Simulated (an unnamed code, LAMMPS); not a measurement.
**Hybrid functionals on glassy 29TiO2-71Al2O3 (mol %) (137 atoms)**

What does exact exchange change in glassy 29TiO2-71Al2O3 (mol %) (137 atoms)?

Program: the unnamed code. Level of theory: Kohn-Sham DFT, PBE, PAW (set soft_2), plane waves. Results are calculated unless marked as measured.

Report form: the programs' logs are mostly left out.

### Step 1. The structure

The cell holds 137 atoms: 9 Ti, 44 Al and 84 O. Its edges and angles: a = 11.513 Å, b = 11.513 Å, c = 11.513 Å, α = 90.0°, β = 90.0°, γ = 90.0°. 137 atoms (9 Ti, 44 Al, 84 O) placed at random at 3.12 g/cm³, melted at 4000 K for 10 ps at fixed volume with the Morse and Coulomb pair potential with partial charges (Pedone, Malavasi, Menziani, Cormack and Segre, J. Phys. Chem. B 110, 11780 (2006)). Quenched from 4000 K to 300 K at 300 K/ps and fixed volume, held 10 ps at zero pressure.

Before any run, some limits are plain. The quench rate of 300 K/ps far exceeds what a furnace or splat quench reaches, so expect more defects and frozen-in strain than in a real sample. The starting topology of bonds comes from the classical model, and needn't be the one that DFT or experiment would give. Sampling is at Γ alone, for a cell whose shortest periodic width is 12 Å.

### Step 2. The classical run that made the cell

A classical potential makes the cell, at a small fraction of what the same run would cost in DFT.

This step: classical MD, Morse and Coulomb pair potential with partial charges (Pedone, Malavasi, Menziani, Cormack and Segre, J. Phys. Chem. B 110, 11780 (2006)) (LAMMPS 22 Jul 2025 - Update 4).

Contents of in.lmp:

```
# melt-quench of Ti9Al44O84
units metal
atom_style charge
boundary p p p
region box block 0 11.6433 0 11.6433 0 11.6433
create_box 3 box
mass 1 47.8670   # Ti
mass 2 26.9815   # Al
mass 3 15.9990   # O
create_atoms 1 random 9 154481 NULL overlap 1.5 maxtry 2000
create_atoms 2 random 44 154488 NULL overlap 1.5 maxtry 2000
create_atoms 3 random 84 154495 NULL overlap 1.5 maxtry 2000
pair_style hybrid/overlay pedone 5.5 coul/long 8.0
pair_coeff * * coul/long
pair_coeff 1 3 pedone 0.024235 2.254703 2.708943 1   # Ti-O
pair_coeff 2 3 pedone 0.361581 1.900442 2.164818 0.9   # Al-O
pair_coeff 3 3 pedone 0.042395 1.379316 3.618701 22   # O-O
set type 1 charge 2.4
set type 2 charge 1.8
set type 3 charge -1.2
kspace_style pppm 1.0e-4
neigh_modify delay 0 every 1 check yes
thermo_style custom step time temp pe press density
thermo_modify norm yes
timestep 0.002
thermo 100
min_style cg
minimize 1e-4 1e-4 200 2000
reset_timestep 0
velocity all create 4000 154482 mom yes dist gaussian
fix lim all nve/limit 0.05
fix lan all langevin 4000 4000 0.2 154483 zero yes
thermo 500
run 1000 post no
# [... 7 lines left out ...]
fix md all nvt temp 4000 300 0.2
run 6167 post no
unfix md
thermo 1666
fix md all npt temp 300 300 0.2 iso 0 0 2
run 5000 post no
unfix md
write_dump all custom glass.dump id type xs ys zs modify sort id
```

Command:

```
$ lmp -in in.lmp -log none -nocite
```

### Step 3. Plane-wave single point

The first run fixes the reference, at a cutoff of 420 eV.

Contents of input.yaml:

```yaml
crystal:
  lattice:
    - [11.5133, 0.0, 0.0]
    - [0.0, 11.5133, 0.0]
    - [0.0, 0.0, 11.5133]
  atoms:
    - { symbol: Ti, position: [0.46225, 0.16591, 0.71364] }
    - { symbol: Ti, position: [0.07453, 0.07984, 0.13007] }
    - { symbol: Ti, position: [0.12946, 0.84055, 0.45776] }
    - { symbol: Ti, position: [0.63302, 0.33701, 0.2415] }
    - { symbol: Ti, position: [0.65625, 0.8154, 0.77732] }
    - { symbol: Ti, position: [0.9671, 0.55286, 0.03583] }
    - { symbol: Ti, position: [0.77369, 0.89527, 0.14337] }
    - { symbol: Ti, position: [0.25049, 0.10764, 0.52824] }
    - { symbol: Ti, position: [0.88852, 0.0115, 0.5511] }
    - { symbol: Al, position: [0.45224, 0.52451, 0.06444] }
    - { symbol: Al, position: [0.47922, 0.01566, 0.3888] }
    - { symbol: Al, position: [0.87008, 0.21316, 0.92272] }
    - { symbol: Al, position: [0.71389, 0.09484, 0.77032] }
    - { symbol: Al, position: [0.2002, 0.24192, 0.30456] }
    - { symbol: Al, position: [0.19058, 0.41333, 0.47505] }
    - { symbol: Al, position: [0.86488, 0.63762, 0.67581] }
    - { symbol: Al, position: [0.98166, 0.73213, 0.2328] }
    - { symbol: Al, position: [0.22702, 0.26069, 0.98823] }
    - { symbol: Al, position: [0.60932, 0.29536, 0.94211] }
    - { symbol: Al, position: [0.71198, 0.46081, 0.54253] }
    - { symbol: Al, position: [0.8799, 0.92011, 0.87068] }
    - { symbol: Al, position: [0.0806, 0.07688, 0.83543] }
    - { symbol: Al, position: [0.83679, 0.80344, 0.41486] }
    - { symbol: Al, position: [0.19268, 0.46801, 0.18606] }
    - { symbol: Al, position: [0.32714, 0.70014, 0.29981] }
    - { symbol: Al, position: [0.57869, 0.07398, 0.15406] }
    - { symbol: Al, position: [0.56663, 0.7184, 0.03486] }
    - { symbol: Al, position: [0.21286, 0.60594, 0.9113] }
    - { symbol: Al, position: [0.5924, 0.22879, 0.48282] }
    - { symbol: Al, position: [0.39928, 0.39296, 0.34007] }
    - { symbol: Al, position: [0.63322, 0.8418, 0.50391] }
    - { symbol: Al, position: [0.59254, 0.60829, 0.37984] }
    [... 99 atom lines left out ...]
    - { symbol: O, position: [0.45734, 0.6426, 0.34736] }
    - { symbol: O, position: [0.95439, 0.94111, 0.68516] }
    - { symbol: O, position: [0.50328, 0.25337, 0.83306] }
    - { symbol: O, position: [0.88555, 0.3167, 0.80706] }
    - { symbol: O, position: [0.58082, 0.52796, 0.51719] }
    - { symbol: O, position: [0.79461, 0.7398, 0.75337] }
kpoints:
  mp_grid: { grid: [1, 1, 1] }
hamiltonian:
  xc: pbe
scf:
  occupations: { method: gaussian, width: 0.025 }
output:
  forces: true
  stress: true
  populations: true
  dos:
    method: { smearing: { sigma: 0.08 } }
    de: 0.1
    projected: { site_lists: { Al: [Al], O: [O], Ti: [Ti] } }
  eigenvalues: true
  write_density: true
  write_potential: true
  volumetric_format: npy
```

Command:

```
$ dft run input.yaml --threads 4 --pin off --max-ram 8192MiB --backend cpu --events-out ev --progress --plain --runs-dir out
```

It took 29 s on 4 threads of AMD EPYC 7R43, shared host; peak memory 2.4 GiB.

Numbers from this run:

```yaml
free_energy: -93983.2348 eV
free_energy_per_atom: -686.0090 eV/atom
scf_cycles: 11
pressure: 11.24 GPa
r_m_s_force_component: 0.9276 eV/Å
longest_force: 3.499 eV/Å
fermi_energy: 6.958 eV
spacing_of_highest_filled_and_lowest_empty_level: 2.434 eV
spilling_of_the_projection: 0.007108
```

The r.m.s. force component of 0.93 eV/Å and the pressure of 11 GPa set the scale for the differences below.

### Step 4. Functional HSE06

HSE06 mixes in a quarter of exact exchange at short range, which counters self-interaction, at a higher cost.

This step: Kohn-Sham DFT, HSE06, PAW (set soft_2), plane waves (unnamed code).

input.yaml, as its differences from that of step 3:

```diff
@@ -10,3 +10,3 @@
 hamiltonian:
-  xc: pbe
+  xc: hse06
 scf:
@@ -22,4 +22 @@
   eigenvalues: true
-  write_density: true
-  write_potential: true
-  volumetric_format: npy
```

Elapsed: 8.8 min, on 4 threads; peak memory 6.3 GiB.

The program notes that the exchange threshold is loose for the stress and the SCF threshold is loose for the stress.

Forces differ from the reference by 125 meV/Å r.m.s., 14 % of their size; the pressure by -5.8 GPa and the gap by +1.8 eV. It took 8.8 min and 23 cycles; the reference's time can't be set against it, since the two runs asked for unlike analyses.

The run gave:

| Quantity | Value |
| --- | --- |
| free energy | -93989.7668 eV |
| free energy per atom | -686.0567 eV/atom |
| SCF cycles | 23 |
| pressure | 5.458 GPa |
| r.m.s. force component | 0.9303 eV/Å |
| longest force | 3.537 eV/Å |
| Fermi energy | 6.62 eV |
| gap (highest filled to lowest empty level) | 4.184 eV |
| spilling of the projection | 0.007571 |

Length of the force by element and coordination:

```csv
element,coordination,atoms,mean length of the force (eV/Å),spread,least,most
Al,all,44,1.56,0.675,0.234,3.54
Al,4,35,1.66,0.664,0.466,3.54
Al,5,8,1.32,0.509,0.593,2.26
Al,6,1,0.234,0,0.234,0.234
O,all,84,1.34,0.677,0.157,3.13
O,2,25,1.41,0.778,0.157,3.13
O,3,57,1.29,0.632,0.366,2.67
O,4,2,1.71,0.199,1.51,1.91
Ti,all,9,1.95,0.765,0.780,3.12
Ti,4,3,1.69,0.705,0.907,2.62
Ti,5,5,2.35,0.531,1.61,3.12
Ti,6,1,0.780,0,0.780,0.780
```

Löwdin charges by element and coordination (they lack the spilled electrons, 0.041 e an atom on average):

```csv
element,coordination,atoms,mean charge (e),spread,least,most
Al,all,44,1.39,0.0324,1.32,1.46
Al,4,35,1.40,0.0296,1.35,1.46
Al,5,8,1.37,0.0255,1.35,1.42
Al,6,1,1.32,0,1.32,1.32
O,all,84,-0.835,0.0597,-0.935,-0.673
O,2,25,-0.816,0.078,-0.935,-0.673
O,3,57,-0.843,0.0485,-0.902,-0.705
O,4,2,-0.844,0.0125,-0.857,-0.832
Ti,all,9,1.61,0.0509,1.52,1.70
Ti,4,3,1.56,0.0319,1.52,1.59
Ti,5,5,1.64,0.0412,1.58,1.70
Ti,6,1,1.61,0,1.61,1.61
```

States in the cell by windows of 1 eV, zero at the Fermi level; the larger projections on atomic orbitals stand beside the total:

| from (eV) | to (eV) | total | O p | Ti d | Al p |
| --- | --- | --- | --- | --- | --- |
| -18 | -10 | 0.0 | 0.0 | 0.0 | 0.0 |
| -10 | -9 | 17.6 | 13.4 | 0.2 | 1.0 |
| -9 | -8 | 44.0 | 33.6 | 1.3 | 3.1 |
| -8 | -7 | 57.3 | 44.8 | 2.3 | 6.1 |
| -7 | -6 | 80.2 | 65.1 | 4.2 | 7.0 |
| -6 | -5 | 89.7 | 77.1 | 4.3 | 5.0 |
| -5 | -4 | 88.1 | 80.1 | 2.7 | 2.7 |
| -4 | -3 | 78.6 | 73.6 | 1.5 | 1.6 |
| -3 | -2 | 48.1 | 45.7 | 0.5 | 0.9 |
| -2 | -1 | 0.5 | 0.4 | 0.0 | 0.0 |
| -1 | 2 | 0.0 | 0.0 | 0.0 | 0.0 |
| 2 | 3 | 13.5 | 1.5 | 10.8 | 0.3 |
| 3 | 4 | 40.3 | 5.4 | 29.7 | 1.4 |
| 4 | 5 | 20.0 | 3.2 | 11.7 | 1.7 |

The curve was stored every 0.10 eV, coarse against its broadening of 0.08 eV, so these counts are rough.

Between -26 and -18 eV lie 168 more states.

The stored curve holds about 672 of the 744 electrons; the rest, give or take the few that broadening carries across the Fermi level, lie in deeper levels below its range.

The levels nearest the highest filled one (over half full), pooled over k-points and spins:

```
level less the highest filled one (eV)  occupation
                                -0.329           2
                                -0.299           2
                                -0.282           2
                                -0.178           2
                               -0.0279           2
                                     0           2
                                  4.18           0
                                  4.63           0
                                  4.72           0
                                  4.89           0
                                  4.94           0
                                  4.98           0
```

### Step 5. Functional r2SCAN (500 eV)

The meta-GGA r2SCAN uses the kinetic energy density as well as the density and its gradient. Besides, the cutoff goes from 420 to 500 eV.

This step: Kohn-Sham DFT, r2SCAN, PAW (set soft_2), plane waves (unnamed code).

input.yaml, as its differences from that of step 4:

```diff
@@ -10,3 +10,3 @@
 hamiltonian:
-  xc: hse06
+  xc: r2scan
 scf:
```

The job ended after 61 s (4 threads; peak memory 4.8 GiB; 3.9 min of CPU time).

Forces differ from the reference by 82 meV/Å r.m.s., 8.8 % of their size; the pressure by -5.0 GPa and the gap by +0.38 eV. It took 61 s and 12 cycles; the reference's time can't be set against it, since the two runs asked for unlike analyses.

### Step 6. Functional LDA

LDA has no gradient correction and tends to overbind.

This step: Kohn-Sham DFT, LDA, PAW (set soft_2), plane waves (unnamed code).

input.yaml, as its differences from that of step 5:

```diff
@@ -10,3 +10,3 @@
 hamiltonian:
-  xc: r2scan
+  xc: lda
 scf:
```

Run time: 27 s. Hardware: 4 threads; peak memory 2.2 GiB.

Forces differ from the reference by 123 meV/Å r.m.s., 13 % of their size; the pressure by -9.5 GPa and the gap by -0.064 eV.

### Step 7. Functional PBE0

PBE0 mixes in a quarter of exact exchange at all ranges.

This step: Kohn-Sham DFT, PBE0, PAW (set soft_2), plane waves (unnamed code).

input.yaml, as its differences from that of step 6:

```diff
@@ -10,3 +10,3 @@
 hamiltonian:
-  xc: lda
+  xc: pbe0
 scf:
```

Wall time 9.8 min (4 threads); peak memory 6.3 GiB.

Forces differ from the reference by 126 meV/Å r.m.s., 14 % of their size; the pressure by -5.9 GPa and the gap by +2.5 eV. It took 9.8 min and 25 cycles; the reference's time can't be set against it, since the two runs asked for unlike analyses.

### Step 8. Functional PBEsol

PBEsol restores the gradient expansion of exchange for slowly varying densities and usually gives shorter bonds in solids than PBE.

This step: Kohn-Sham DFT, PBEsol, PAW (set soft_2), plane waves (unnamed code).

input.yaml, as its differences from that of step 7:

```diff
@@ -10,3 +10,3 @@
 hamiltonian:
-  xc: pbe0
+  xc: pbesol
 scf:
```

Run time: 28 s. Hardware: 4 threads; peak memory 2.3 GiB; 1.8 min of CPU time.

Forces differ from the reference by 59 meV/Å r.m.s., 6.4 % of their size; the pressure by -4.2 GPa.

### Step 9. All settings compared

Differences are against the plane-wave reference (Kohn-Sham DFT, PBE, PAW (set soft_2), plane waves), whose r.m.s. force component is 0.928 eV/Å. Times are for 4 threads of AMD EPYC 7R43, shared host. The reference's time includes grids, which some other runs skip.

| run | Δ force, r.m.s. (meV/Å) | share of r.m.s. force (%) | Δ pressure (GPa) | Δ gap (eV) | cycles | time | host memory (GiB) |
| --- | --- | --- | --- | --- | --- | --- | --- |
| reference | - | - | - | - | 11 | 29 s | 2.4 |
| functional HSE06 | 125 | 13.5 | -5.78 | 1.75 | 23 | 8.8 min | 6.3 |
| functional r2SCAN (500 eV) | 82.0 | 8.84 | -5.04 | 0.380 | 12 | 61 s | 4.8 |
| functional LDA | 123 | 13.3 | -9.46 | -0.0641 | 12 | 27 s | 2.2 |
| functional PBE0 | 126 | 13.6 | -5.87 | 2.53 | 25 | 9.8 min | 6.3 |
| functional PBEsol | 58.9 | 6.35 | -4.20 | -0.0033 | 12 | 28 s | 2.3 |

(Continued in part 2 of 2.)

[Logs are printed without paths, hosts, clocks, repeated set-up lines and the standing remarks that a program may print on its own settings, such as how far it seeks lower states.]

[Hosts, paths, dates, database ids (printed as entryN), source tags and the programs' standing remarks are cut or masked in the printed files.]
